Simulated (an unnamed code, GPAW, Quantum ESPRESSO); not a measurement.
# Bands by layer and vacuum level of trilayer P, part 3 of 8

Wanted: the bands by layer, the work function or ionisation potential, and valence spectra of trilayer P.

unnamed code, Quantum ESPRESSO 7.5 and GPAW 26.7.0; DFT, LDA, plane-wave PAW, default files, scalar-relativistic (the session's first sound run).

So far, work function, upper face (eV): step 3 (relaxation) 4.45.

### Step 4. Bands by layer (continued)

A(k,E), middle over k along the path and E. Zero: Fermi level.

Values in eV⁻¹, 12 rows by 16 columns, each cell a mean:
```
3.17 2.01 1.13 0.85 1.06 0.68 1.31 1.75 1.11 1.25 0.64 1.38 1.21 0.94 1.57 2.79
0.87 1.01 0.51 1.00 0.59 0.25 1.07 1.76 1.75 0.22 0.04 0.05 0.05 0.04 0.14 0.80
0.94 1.05 0.75 0.82 0.85 0.63 0.56 0.75 0.65 0.04 0.03 0.03 0.03 0.03 0.24 0.89
1.12 0.45 1.22 0.94 0.72 0.93 0.40 0.11 0.10 0.05 0.03 0.03 0.03 0.09 1.05 1.55
0.37 0.82 0.91 0.17 0.18 0.49 1.46 1.18 1.46 0.85 0.32 0.09 0.38 0.93 0.85 0.11
0.96 1.29 0.77 1.21 1.52 1.76 1.78 2.41 1.25 1.11 1.10 1.72 1.00 0.79 1.28 0.92
2.21 0.99 0.69 1.27 0.78 0.26 0.24 1.15 1.68 0.61 1.00 0.64 1.03 1.61 0.22 1.87
0.53 1.71 1.43 1.08 0.75 0.31 1.26 1.08 1.03 1.57 0.30 0.06 0.57 0.37 0.85 0.78
0.57 0.29 1.51 2.14 2.41 2.25 1.41 0.88 1.05 0.81 0.84 0.37 0.94 1.11 1.56 0.70
0.54 0.19 0.39 0.59 0.84 0.75 0.31 0.58 0.86 1.42 1.24 1.72 0.94 0.43 1.20 0.58
0.08 0.47 0.41 0.29 0.29 0.79 0.56 0.11 0.04 0.89 1.64 1.15 0.85 1.28 0.16 0.03
0.01 0.28 0.76 0.32 0.46 0.81 0.36 0.02 0.02 0.06 0.90 1.68 1.38 0.74 0.02 0.01
```
Columns: k along the path (Å⁻¹) from 0 to 3.55 (not evenly spaced); rows upwards: E (eV) from -7.7 to 1.77.

Peaks of A(k,E) at the labelled points: for each region the eleven nearest the zero at most, each over 6 % of that point's highest, and the highest may be left out; weight and spread sum the levels within three half widths or 0.3 eV, so near peaks share levels. Peaks of the spectral function, the first 40 of 104 rows:

| point | weight on | E (eV) | A (1/eV) | weight near the peak | rms spread of levels (eV) |
| --- | --- | --- | --- | --- | --- |
| X | total | -5.36 | 7.933 | 2 | 0 |
| X | total | -4.16 | 8.14 | 2 | 0 |
| X | total | -3.22 | 14.51 | 6 | 0.085 |
| X | total | -2.9 | 9.495 | 4 | 0.122 |
| X | total | -0.9 | 9.082 | 4 | 0.12 |
| X | total | -0.66 | 10.3 | 6 | 0.167 |
| X | total | -0.52 | 9.852 | 4 | 0.083 |
| X | total | 1.24 | 14.99 | 6 | 0.09 |
| X | total | 1.4 | 12.99 | 10 | 0.181 |
| X | total | 1.62 | 18.01 | 8 | 0.184 |
| X | top | -5.36 | 2.078 | 0.521 | 0 |
| X | top | -4.16 | 3.666 | 0.911 | 0 |
| X | top | -3.16 | 5.675 | 2.577 | 0.141 |
| X | top | -2.9 | 2.904 | 1.495 | 0.119 |
| X | top | -0.9 | 2.426 | 1.437 | 0.113 |
| X | top | -0.66 | 4.388 | 1.995 | 0.147 |
| X | top | -0.52 | 3.085 | 1.51 | 0.08 |
| X | top | 1.22 | 3.883 | 1.508 | 0.092 |
| X | top | 1.4 | 3.612 | 3.378 | 0.182 |
| X | top | 1.62 | 7.983 | 2.99 | 0.161 |
| X | middle | -5.36 | 3.773 | 0.956 | 0 |
| X | middle | -4.16 | 0.805 | 0.177 | 0 |
| X | middle | -3.34 | 6.801 | 2 | 0.065 |
| X | middle | -2.9 | 3.686 | 1.01 | 0.09 |
| X | middle | -0.92 | 4.248 | 1.126 | 0.067 |
| X | middle | -0.5 | 3.756 | 0.979 | 0.05 |
| X | middle | 1.26 | 7.282 | 2.981 | 0.088 |
| X | middle | 1.38 | 5.851 | 3.241 | 0.124 |
| Γ | total | -3.12 | 11.64 | 3 | 0.024 |
| Γ | total | -2.74 | 8.494 | 3 | 0.133 |
| Γ | total | -2.46 | 4.841 | 2 | 0.13 |
| Γ | total | -0.84 | 7.906 | 2 | 0.014 |
| Γ | total | 0 | 7.816 | 2 | 0.02 |
| Γ | total | 0.5 | 8.798 | 3 | 0.101 |
| Γ | total | 0.7 | 5.35 | 3 | 0.101 |
| Γ | total | 1.06 | 4.527 | 1 | 0 |
| Γ | total | 1.64 | 4.405 | 1 | 0 |
| Γ | top | -3.12 | 3.224 | 0.771 | 0.018 |
| Γ | top | -2.74 | 3.844 | 1.249 | 0.12 |
| Γ | top | -2.48 | 1.561 | 1.249 | 0.12 |

The DOS has structure finer than the step of the table below, so its rows give means over 1 eV, whole bins alone (the curve runs from -18.4 to 1.52 eV). Peaks (eV: height): total -10.2: 6.70, -5.8: 6.62, -5.4: 6.56, -4.9: 7.93, -3.9: 8.30, -3.0: 7.32, -2.5: 7.44; P 3p -5.8: 5.89, -5.4: 5.47, -4.9: 6.76, -3.9: 7.21, -3.0: 6.39, -2.6: 6.35, -1.0: 4.79; P 3s -15.9: 1.54, -14.4: 1.93, -13.6: 2.97, -13.0: 3.53, -10.2: 3.83, -9.2: 2.33, -1.7: 1.17.

Table of DOS by E, zero at the Fermi level; means over each step; values in states/eV/cell:

| E (eV) | total | P 3p | P 3s |
| --- | --- | --- | --- |
| -17 | 0.0703 | 0.00748 | 0.0627 |
| -16 | 1.56 | 0.376 | 1.18 |
| -15 | 1.92 | 0.640 | 1.28 |
| -14 | 2.67 | 0.885 | 1.77 |
| -13 | 3.86 | 1.12 | 2.73 |
| -12 | 2.27 | 0.707 | 1.55 |
| -11 | 1.59 | 0.689 | 0.888 |
| -10 | 4.21 | 1.78 | 2.39 |
| -9 | 2.79 | 1.17 | 1.59 |
| -8 | 2.01 | 1.26 | 0.732 |
| -7 | 3.93 | 3.15 | 0.737 |
| -6 | 5.23 | 4.57 | 0.581 |
| -5 | 5.79 | 4.89 | 0.798 |
| -4 | 5.60 | 4.78 | 0.677 |
| -3 | 6.33 | 5.48 | 0.653 |
| -2 | 5.30 | 4.26 | 0.860 |
| -1 | 4.29 | 3.35 | 0.740 |
| 0 | 1.75 | 1.30 | 0.295 |
| 1 | 4.55 | 3.30 | 0.645 |

This run's widths, added to any smearing of the DOS itself: Gaussian 0.1 eV, Lorentzian 0.05 eV plus 0.05 an eV of depth. Table of intensity by binding energy, zero at the Fermi level; values in % of the maximum within 13 eV:

| binding energy (eV) | 21.2 eV | 100 eV | 250 eV | 1486.7 eV | 9251.7 eV |
| --- | --- | --- | --- | --- | --- |
| -1 | 1.15 | 1.31 | 1.37 | 1.26 | 0.941 |
| 0 | 15.9 | 16.7 | 17.2 | 14.8 | 10.3 |
| 1 | 74.6 | 78.3 | 80.0 | 67.2 | 45.5 |
| 2 | 62.2 | 63.6 | 65.3 | 53.3 | 34.8 |
| 3 | 97.3 | 94.8 | 95.7 | 68.8 | 37.5 |
| 4 | 82.3 | 81.8 | 82.5 | 61.5 | 35.6 |
| 5 | 80.8 | 81.5 | 82.7 | 64.2 | 39.4 |
| 6 | 76.3 | 75.0 | 76.3 | 57.0 | 32.8 |
| 7 | 56.6 | 59.6 | 61.9 | 53.8 | 37.6 |
| 8 | 25.2 | 32.0 | 35.4 | 41.6 | 37.0 |
| 9 | 25.8 | 42.4 | 48.5 | 69.6 | 69.1 |
| 10 | 33.7 | 57.2 | 65.4 | 94.5 | 94.2 |
| 11 | 14.3 | 29.3 | 34.0 | 50.0 | 50.0 |
| 12 | - | 34.7 | 40.8 | 64.7 | 67.0 |
| 13 | - | 50.0 | 59.1 | 95.6 | 99.9 |
| 14 | - | 35.0 | 41.4 | 65.8 | 68.2 |
| 15 | - | 27.1 | 32.0 | 51.0 | 52.8 |
| 16 | - | 19.7 | 23.6 | 39.4 | 41.6 |
| 17 | - | 5.47 | 6.59 | 11.0 | 11.6 |
| 18 | - | 2.16 | 2.56 | 4.10 | 4.26 |

Maxima picked by a test of local sharpness, so broad peaks and shoulders can be missing; peaks within 0.45 eV of a curve's cut are left out. Valence peaks, by row, the first 40 of 61 rows:

| photon energy (eV) | binding energy (eV) | height (% of the maximum within 13 eV) | main shell | its share (%) |
| --- | --- | --- | --- | --- |
| 21.2 | 10.15 | 35.63 | P 3p | 80.1 |
| 21.2 | 9.2 | 26.84 | P 3p | 80.54 |
| 21.2 | 6.95 | 57.3 | P 3p | 95.68 |
| 21.2 | 5.8 | 82.44 | P 3p | 97.59 |
| 21.2 | 4.8 | 91.3 | P 3p | 97.04 |
| 21.2 | 3.8 | 98.31 | P 3p | 97.53 |
| 21.2 | 2.95 | 98.19 | P 3p | 97.76 |
| 21.2 | 2.55 | 100 | P 3p | 97.47 |
| 21.2 | 1.65 | 72.25 | P 3p | 95.49 |
| 21.2 | 0.95 | 77.54 | P 3p | 95.99 |
| 21.2 | 0.1 | 23.66 | P 3p | 95.8 |
| 100 | 13 | 50.07 | P 3s | 69.62 |
| 100 | 10.15 | 60.63 | P 3s | 56.73 |
| 100 | 9.15 | 44.1 | P 3s | 56.07 |
| 100 | 6.9 | 60.41 | P 3p | 80.38 |
| 100 | 5.8 | 81.16 | P 3p | 88.49 |
| 100 | 4.8 | 92.01 | P 3p | 86.53 |
| 100 | 3.8 | 96.53 | P 3p | 88.45 |
| 100 | 2.95 | 95.52 | P 3p | 89.35 |
| 100 | 2.55 | 100 | P 3p | 88.21 |
| 100 | 1.65 | 76.94 | P 3p | 80.46 |
| 100 | 0.95 | 81.45 | P 3p | 82.33 |
| 100 | 0.1 | 24.94 | P 3p | 81.64 |
| 250 | 13 | 59.19 | P 3s | 74.85 |
| 250 | 10.15 | 69.24 | P 3s | 63.06 |
| 250 | 9.15 | 50.78 | P 3s | 62.35 |
| 250 | 6.9 | 62.73 | P 3p | 75.96 |
| 250 | 5.8 | 81.97 | P 3p | 85.45 |
| 250 | 5.45 | 81.03 | P 3p | 82.89 |
| 250 | 4.8 | 93.2 | P 3p | 82.84 |
| 250 | 3.8 | 97.75 | P 3p | 85.3 |
| 250 | 2.95 | 96.47 | P 3p | 86.5 |
| 250 | 2.55 | 100 | P 3p | 85.02 |
| 250 | 1.65 | 79.26 | P 3p | 75.81 |
| 250 | 0.95 | 83.16 | P 3p | 78 |
| 250 | 0.1 | 25.66 | P 3p | 77.02 |
| 1487 | 13 | 95.82 | P 3s | 91.91 |
| 1487 | 10.15 | 100 | P 3s | 86.72 |
| 1487 | 9.2 | 73.3 | P 3s | 86.33 |
| 1487 | 6.9 | 54.84 | P 3s | 54.7 |

The planar mean, electrostatic potential oscillates, so the rows of the table below give means over windows of 2.45 Å about each position, cut where the curve ends. Its maxima inside the range that stand out by 2 % of the span (Å: eV): 8.9: -0.755, 11.4: 2.01, 13.8: -0.753, 16.3: 2.01, 18.7: -0.755. Its minima: 7.8: -19.0, 10.1: -19.0, 12.7: -19.1, 15.0: -19.1, 17.5: -19.0, 19.8: -19.0.

From the Fermi level. Table of planar mean, electrostatic potential by z; means over each step:

z (Å), planar mean, electrostatic potential (eV) and a bar from the least value:
```
     1.23        4.5 ##############################
     3.68        4.5 ##############################
     6.12        2.2 #########################
     8.58      -10.0 
    11.03       -6.1 ########
    13.47      -10.1 
    15.93       -6.1 ########
    18.38      -10.1 
    20.83       -3.6 #############
    23.28        4.5 ##############################
    25.73        4.5 ##############################
```

The intensity has structure finer than the step of the table below, so its rows give means over 1 eV, whole bins alone (the curve runs from -18.4 to 1.43 eV). Peaks (eV: height): P K-beta -2.9: 100.0; P K-beta, E along x -3.0: 106; P K-beta, E along y -4.8: 95.0; P K-beta, E along z -2.6: 115; P L2,3 -13.0: 100.0, -10.2: 97.0, -1.7: 40.2.

Shapes are the site's partial DOS without matrix elements, which overweights lines from ligand s bands. Intensity against emission energy less the core level's binding energy, zero at the Fermi level; means over each step; values in % of the unpolarised maximum:

| emission energy less the core level's binding energy (eV) | P K-beta | P K-beta, E along x | P K-beta, E along y | P K-beta, E along z | P L2,3 |
| --- | --- | --- | --- | --- | --- |
| -17 | 3.33 | 3.27 | 3.23 | 3.49 | 13.2 |
| -16 | 7.53 | 7.52 | 7.31 | 7.77 | 40.1 |
| -15 | 12.0 | 12.8 | 12.7 | 10.6 | 53.7 |
| -14 | 16.0 | 17.3 | 17.2 | 13.6 | 71.4 |
| -13 | 18.5 | 17.7 | 21.9 | 16.0 | 95.9 |
| -12 | 16.4 | 12.7 | 22.9 | 13.6 | 66.9 |
| -11 | 20.0 | 17.9 | 25.6 | 16.5 | 54.2 |
| -10 | 28.2 | 30.0 | 31.4 | 23.2 | 85.4 |
| -9 | 26.2 | 28.7 | 27.2 | 22.6 | 63.7 |
| -8 | 33.9 | 36.2 | 33.8 | 31.7 | 37.2 |
| -7 | 57.3 | 60.5 | 61.2 | 50.3 | 32.4 |
| -6 | 77.8 | 79.3 | 82.4 | 71.7 | 28.0 |
| -5 | 86.9 | 85.5 | 91.6 | 83.5 | 32.8 |
| -4 | 91.1 | 89.9 | 89.6 | 93.9 | 30.2 |
| -3 | 98.3 | 104 | 81.6 | 109 | 29.9 |
| -2 | 80.8 | 89.4 | 52.2 | 101 | 35.9 |
| -1 | 59.9 | 62.5 | 33.0 | 84.1 | 32.5 |
| 0 | 20.6 | 20.4 | 10.2 | 30.0 | 7.03 |

The spectra weight each projected shell by its atomic cross section (Dirac–Hartree–Slater) and angular factor, for unpolarised light with the analyser at 60° from the beam. Broadening, on top of any smearing of the DOS itself: a Gaussian of 0.1 eV and a Lorentzian of 0.05 eV plus 0.05 times the binding energy (full widths), Fermi edge at 20 K. Each atom is damped by exp[−depth/(λ cos θ)], θ = 0° from the normal, λ from the universal curve. Curves are cut 10 eV under the photon energy, above any shell that the free atom's threshold puts out of reach, or at the lower edge of the window: 11.2 eV at 21.2 eV, 18.4 eV at 100 eV, 18.4 eV at 250 eV, 18.4 eV at 1486.7 eV and 18.4 eV at 9251.7 eV. Dipole terms alone, which is rough above 3 keV; no background, satellites or final-state effects.

How the area divides among the shells (%):

| shell | 21.2 eV | 100 eV | 250 eV | 1486.7 eV | 9251.7 eV |
| --- | --- | --- | --- | --- | --- |
| P 3s | 5.4 | 32.5 | 38.6 | 70.7 | 93.1 |
| P 3p | 94.6 | 67.5 | 61.4 | 29.3 | 6.9 |

Regions along c: top from 16.3 to 23.8 Å, middle from 11.4 to 16.3 Å.

States with weight above 0.08 nearest the zero at X of the zone, within the window kept, -7.9 to 1.8 eV (levels that the program groups as degenerate share a row):

| E (eV) | weight, total | weight, top | weight, middle |
| --- | --- | --- | --- |
| -3.14 | 2.00 | 0.92 | 0.17 |
| -2.90 | 2.00 | 0.58 | 0.84 |
| -0.91 | 2.00 | 0.48 | 1.03 |
| -0.67 | 2.00 | 0.95 | 0.10 |
| -0.51 | 2.00 | 0.56 | 0.88 |
| 1.18 | 2.00 | 0.57 | 0.85 |
| 1.26 | 2.00 | 0.44 | 1.12 |
| 1.40 | 2.00 | 0.49 | 1.01 |
| 1.62 | 2.00 | 0.93 | 0.13 |
| 1.63 | 2.00 | 0.94 | 0.13 |

States with weight above 0.08 nearest the zero at Γ of the zone, within the window kept, -7.9 to 1.8 eV (levels that the program groups as degenerate share a row):

| E (eV) | weight, total | weight, top | weight, middle |
| --- | --- | --- | --- |
| -2.47 | 1.00 | 0.30 | 0.40 |
| -0.85 | 1.00 | 0.35 | 0.30 |
| -0.83 | 1.00 | 0.25 | 0.50 |
| -0.03 | 1.00 | 0.45 | 0.10 |
| 0.01 | 1.00 | 0.21 | 0.58 |
| 0.50 | 1.00 | 0.42 | 0.15 |
| 0.51 | 1.00 | 0.46 | 0.09 |
| 0.71 | 1.00 | 0.31 | 0.37 |
| 1.05 | 1.00 | 0.31 | 0.38 |
| 1.64 | 1.00 | 0.23 | 0.54 |

States with weight above 0.08 nearest the zero at Y of the zone, within the window kept, -7.9 to 1.8 eV (levels that the program groups as degenerate share a row):

| E (eV) | weight, total | weight, top | weight, middle |
| --- | --- | --- | --- |
| -2.91 | 2.00 | 0.39 | 1.22 |
| -2.85 | 2.00 | 0.90 | 0.19 |
| -2.43 | 2.00 | 0.43 | 1.15 |
| -2.32 | 2.00 | 0.94 | 0.12 |
| -1.96 | 2.00 | 0.67 | 0.66 |
| 0.29 | 2.00 | 0.41 | 1.19 |
| 0.42 | 2.00 | 0.68 | 0.63 |
| 0.94 | 2.00 | 0.73 | 0.54 |
| 1.04 | 2.00 | 0.76 | 0.49 |
| 1.52 | 2.00 | 0.86 | 0.28 |

States with weight above 0.08 nearest the zero at S of the zone, within the window kept, -7.9 to 1.8 eV (levels that the program groups as degenerate share a row):

| E (eV) | weight, total | weight, top | weight, middle |
| --- | --- | --- | --- |
| -7.07 | 2.00 | 0.22 | 1.56 |
| -6.71 | 2.00 | 0.97 | 0.06 |
| -6.13 | 2.00 | 0.90 | 0.20 |
| -5.87 | 2.00 | 0.37 | 1.25 |
| -5.70 | 2.00 | 0.81 | 0.38 |
| -2.83 | 2.00 | 0.90 | 0.19 |
| -2.79 | 2.00 | 0.19 | 1.62 |
| -2.46 | 2.00 | 0.91 | 0.18 |
| 1.51 | 2.00 | 0.78 | 0.43 |
| 1.81 | 2.00 | 0.34 | 1.32 |

The largest force component on a free atom is 0.141 eV/Å. The relaxation held a dispersion term that this run leaves out, so the two needn't agree; the term doesn't enter the levels. The work function differs by 0.05 eV from that of the relaxation's coarser mesh, a measure of the mesh error. At the Fermi level the DOS is 2.57 states/eV a cell, and on the broadened curves P 3p holds 75 % of the total there.

The run (unnamed code, SCF, states at listed k-points, fields at the nuclei and DOS, LDA, P, 12 atoms, k-mesh 8×8×1, cutoff 420 eV) took 11 s on 4 threads of Intel Xeon Platinum 8488C (Sapphire Rapids), shared host.

(Part 3 of 8 ends here.)

[Logs are printed without paths, hosts, clocks, repeated set-up lines and the standing remarks that a program may print on its own settings, such as how far it seeks lower states.]

[Hosts, paths, dates, database ids (printed as entryN), source tags and the programs' standing remarks are cut or masked in the printed files.]

[Maps of the electrostatic potential energy from the unnamed code leave out the sawtooth potential of an applied field or a dipole correction, so their vacuum need not be flat; work functions include it.]
